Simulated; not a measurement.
# MnAs: which magnetic order is lowest, part 2 of 2

Aim: find out whether MnAs carries moments, and which collinear order costs least.

Plane-wave spin-polarised DFT; first run at PBEsol; each input names its own settings.

So far, largest site moment (μB): step 2 (start 1: ferro ++) 3.11; step 3 (run 2 (antiferro +−)) 2.96; step 4 (run 3 (antiferro q=(0,1/2,0) +−+−)) 2.96; step 5 (run 4 (antiferro q=(0,0,1/2) +−+−)) 3.04.

The database entry behind the starting cell differs from later determinations by our own check (0.1 to 0.3 % short, probably kX units), so it need not match the best structure at ambient conditions.

In doubt: couplings from runs with rigid moments are approximate, which bears on exchange couplings and what follows from them.

## 6. Start 5: antiferro q=(0,1/2,0) +−−+

Level of this step: PBEsol; plane-wave spin-polarised DFT, collinear, default PAW files, self-consistent single point.

The density is converged from the given moments; the state reached depends on that start.

The cell is doubled to 8 atoms to hold this order.

Input file input.yaml:

```yaml
crystal:
  lattice:
    - [3.71, 0.0, 0.0]
    - [-3.71, 6.425908496, 0.0]
    - [0.0, 0.0, 5.691]
  atoms:
    - { symbol: Mn, position: [0.0, 0.0, 0.0], spin: 3.5 }
    - { symbol: Mn, position: [0.0, 0.5, 0.0], spin: -3.5 }
    - { symbol: Mn, position: [0.0, 0.0, 0.5], spin: -3.5 }
    - { symbol: Mn, position: [0.0, 0.5, 0.5], spin: 3.5 }
    - { symbol: As, position: [0.3333333333, 0.3333333334, 0.25] }
    - { symbol: As, position: [0.3333333333, 0.8333333333, 0.25] }
    - { symbol: As, position: [0.6666666667, 0.1666666666, 0.75] }
    - { symbol: As, position: [0.6666666667, 0.6666666666, 0.75] }
magnetization:
  spin_polarized: true
kpoints:
  mp_grid: { grid: [14, 7, 8] }
hamiltonian:
  xc: pbesol
scf:
  occupations: { method: fermi_dirac, width: 0.05 }
  lower_state_search: "off"
checkpoint:
  write: ground.run
  compress: false
  write_wavefunctions: false
  write_every: 100000
```

The run is started by

```console
dft run input.yaml --threads 4 --pin off --max-ram 8192MiB --backend cpu --events-out ev --progress --plain --runs-dir out
```

Numbers of over 12 decimals in the logs are rounded to 6 here.

The program printed:

```text
[...]
Crystal: 8 atoms, lattice volume = 135.674 Å³
Basis set: ecut = 420 eV, 2675 PW (Γ)
Bands: 81, of which v1, the nominal top of the filled ones, is band 60 counted from 1 (59 counted from 0)
Symmetry: 8 space group operations
[...]
k-points: 160 of 784
[...]
Starting moments: Σ|m| = 14 μB on 4 of 8 sites
[...]
Per-site moments (μB) at R_I (Å): [(3.088681, 1.060715), (-3.088681, 1.060715), (-3.088681, 1.060715), (3.088681, 1.060715), (1.5733054538378183e-16, 1.060715), (-3.3511060921044867e-16, 1.060715), (4.365387139369677e-16, 1.060715), (-6.083905951541684e-16, 1.060715)]
Free energy (F): -34727.921905 eV
[...]
Internal energy: -34727.870373 eV  (E = F + TS)
E sigma→0 (E₀):  -34727.896139 eV
Entropy (-TS):   -0.051533 eV (-6.442 meV/atom)
Fermi energy:    13.093339 eV
[...]
[key lines of the parts left out:]
SCF converged after 11 iterations
Magnetization: 0.0000 μB (60.0000 up, 60.0000 down)
```

The job ended after 31 s (4 threads of Arm Neoverse V2, shared host; peak memory 2 GiB).

The run ends antiferromagnetic, with moments up to 3.09 μB, 49.9 meV an atom above the first run in free energy.

## 7. Order 6, typed as antiferro q=(0,1/2,1/2) +−+−

This order needs a doubled cell of 8 atoms.

This run holds the same structure in another cell (c 5.691 → 6.793 Å, α 90.0 → 56.9°, β 90.0 → 105.8°).

input.yaml, the sections that differ from step 6:

```yaml
crystal:
  lattice:
    - [3.71, 0.0, 0.0]
    - [-3.71, 6.425908496, 0.0]
    - [-1.855, 3.212954248, 5.691]
  atoms:
    - { symbol: Mn, position: [0.0, 0.0, 0.0], spin: 3.5 }
    - { symbol: Mn, position: [0.0, 0.5, 0.0], spin: -3.5 }
    - { symbol: Mn, position: [0.0, 0.75, 0.5], spin: 3.5 }
    - { symbol: Mn, position: [0.0, 0.25, 0.5], spin: -3.5 }
    - { symbol: As, position: [0.3333333333, 0.2083333333, 0.25] }
    - { symbol: As, position: [0.3333333333, 0.7083333333, 0.25] }
    - { symbol: As, position: [0.6666666667, 0.7916666666, 0.75] }
    - { symbol: As, position: [0.6666666667, 0.2916666666, 0.75] }
kpoints:
  mp_grid: { grid: [16, 8, 16] }
# magnetization, hamiltonian, scf, checkpoint: as in step 6
```

The program printed:

```text
[...]
Crystal: 8 atoms, lattice volume = 135.674 Å³
Basis set: ecut = 420 eV, 2663 PW (Γ)
Bands: 81, of which v1, the nominal top of the filled ones, is band 60 counted from 1 (59 counted from 0)
Symmetry: 4 space group operations
[...]
k-points: 333 of 2048 (time reversal used)
[...]
Starting moments: Σ|m| = 14 μB on 4 of 8 sites
[...]
Per-site moments (μB) at R_I (Å): [(3.046270, 1.060715), (-3.046270, 1.060715), (3.046270, 1.060715), (-3.046270, 1.060715), (0.032887, 1.060715), (-0.032887, 1.060715), (-1.0852311270318224e-15, 1.060715), (1.03445951886485e-15, 1.060715)]
Free energy (F): -34727.950151 eV
[...]
Internal energy: -34727.903867 eV  (E = F + TS)
E sigma→0 (E₀):  -34727.927009 eV
Entropy (-TS):   -0.046284 eV (-5.785 meV/atom)
Fermi energy:    13.053651 eV
[...]
[key lines of the parts left out:]
SCF converged after 11 iterations
Magnetization: 0.0000 μB (60.0000 up, 60.0000 down)
```

Run time: 1.9 min. Hardware: 4 threads; peak memory 3.6 GiB.

The run ends antiferromagnetic, with moments up to 3.05 μB, 46.4 meV an atom above the first run in free energy.

## 8. Ranking

Lowest of the starts tried; no proof of the ground state. Ranking, by row:

| typed order | final state | order kept | energy over the lowest (meV an atom) | energy (meV a magnetic atom) | largest moment (μB) | net moment (μB a cell) | atoms |
| --- | --- | --- | --- | --- | --- | --- | --- |
| ferro ++ | ferromagnetic | yes | 0 | 0 | 3.105 | 6.188 | 4 |
| antiferro q=(0,0,1/2) +-+- | antiferromagnetic | yes | 7.054 | 14.11 | 3.036 | 0 | 8 |
| antiferro +- | antiferromagnetic | yes | 33.69 | 67.37 | 2.959 | 0 | 4 |
| antiferro q=(0,1/2,0) +-+- | antiferromagnetic | yes | 34.1 | 68.21 | 2.964 | 0 | 8 |
| antiferro q=(0,1/2,1/2) +-+- | antiferromagnetic | yes | 46.42 | 92.83 | 3.046 | 0 | 8 |
| antiferro q=(0,1/2,0) +--+ | antiferromagnetic | yes | 49.95 | 99.89 | 3.089 | 0 | 8 |

## 9. Check by the couplings

Couplings from a run on the lowest state (rigid moments), the nearest shells, then any above a tenth of the largest J:

| pair | distance (Å) | mean J (meV) | range within the shell (meV) |
| --- | --- | --- | --- |
| Mn–Mn | 2.85 | 31.2 | 0 |
| Mn–Mn | 3.71 | 6.49 | 0 |
| Mn–Mn | 4.68 | -1.32 | 0 |
| Mn–Mn | 5.69 | -5.01 | 0 |
| Mn–Mn | 6.43 | -0.817 | 0 |
| Mn–Mn | 6.79 | -0.835 | 0 |
| Mn–Mn | 7.03 | 1.25 | 0 |
| Mn–Mn | 7.42 | 0.537 | 0 |

With E = −Σ J e·e over ordered pairs, summed pair by pair out to 11.35 Å, the orders cost (meV a magnetic atom):

```
                 typed order  self-consistent  from the couplings
                    ferro ++              0.0                 0.0
  antiferro q=(0,0,1/2) +-+-             14.1                62.2
                antiferro +-             67.4               122.2
  antiferro q=(0,1/2,0) +-+-             68.2                63.2
antiferro q=(0,1/2,1/2) +-+-             92.8                95.1
  antiferro q=(0,1/2,0) +--+             99.9               168.9
```

## 10. What came out

```json
{
 "lowest state found": "ferromagnetic (typed ferro ++)",
 "largest site moment in that state": "3.11 μB",
 "net moment a cell in that state": "6.19 μB",
 "next state": "antiferromagnetic, 14.1 meV a magnetic atom higher"
}
```

**Reading.** Of the runs that finished, the ferromagnetic state from the start «ferro ++» lies lowest, with moments up to 3.11 μB, 14 meV a magnetic atom below the next, an antiferromagnetic state. The moments on Mn change by no more than 5 % between the orders, so they keep their size. The couplings rank the orders otherwise than the self-consistent runs; why was not tested.

To bear in mind: The k meshes of the cells are not all equivalent, which blurs small differences. Only free energies at a smearing of 0.05 eV are compared; with states at the Fermi level the differences shift at zero width. Only 6 distinct end states were reached, which is no proof of the ground state: further patterns and wavevectors are not in the ranking. Computed site moments are spin alone, and a bulk measurement is set against the net moment of the parallel state; measured ones hold the orbital part as well. The cell is a database entry; whether it is the phase that this substance takes at low temperature was not checked, so the results belong to this structure alone. The program's own search for lower states was off in the run that this rests on.

Calculation against experiment:

```
                                     quantity  measured         PBEsol
moment (net of the parallel state, a Mn) (μB)       3.4  3.09 (-9.0 %)
```

Measured values from arxiv:2408.07781 (2024).

Verdict: The moment is off by -9.0 %. No cell relaxation is part of this session.

[Logs and program files are shortened in this print: banners, set-up blocks, solver, clock and traceback lines can be left out without a mark of their own.]

[Logs are printed without paths, hosts, clocks, repeated set-up lines and the standing remarks that a program may print on its own settings, such as how far it seeks lower states.]

[Hosts, paths, dates, database ids (printed as entryN), source tags and the programs' standing remarks are cut or masked in the printed files.]

[Where a cell is said to come from a database of computed structures, the database is the Materials Project.]
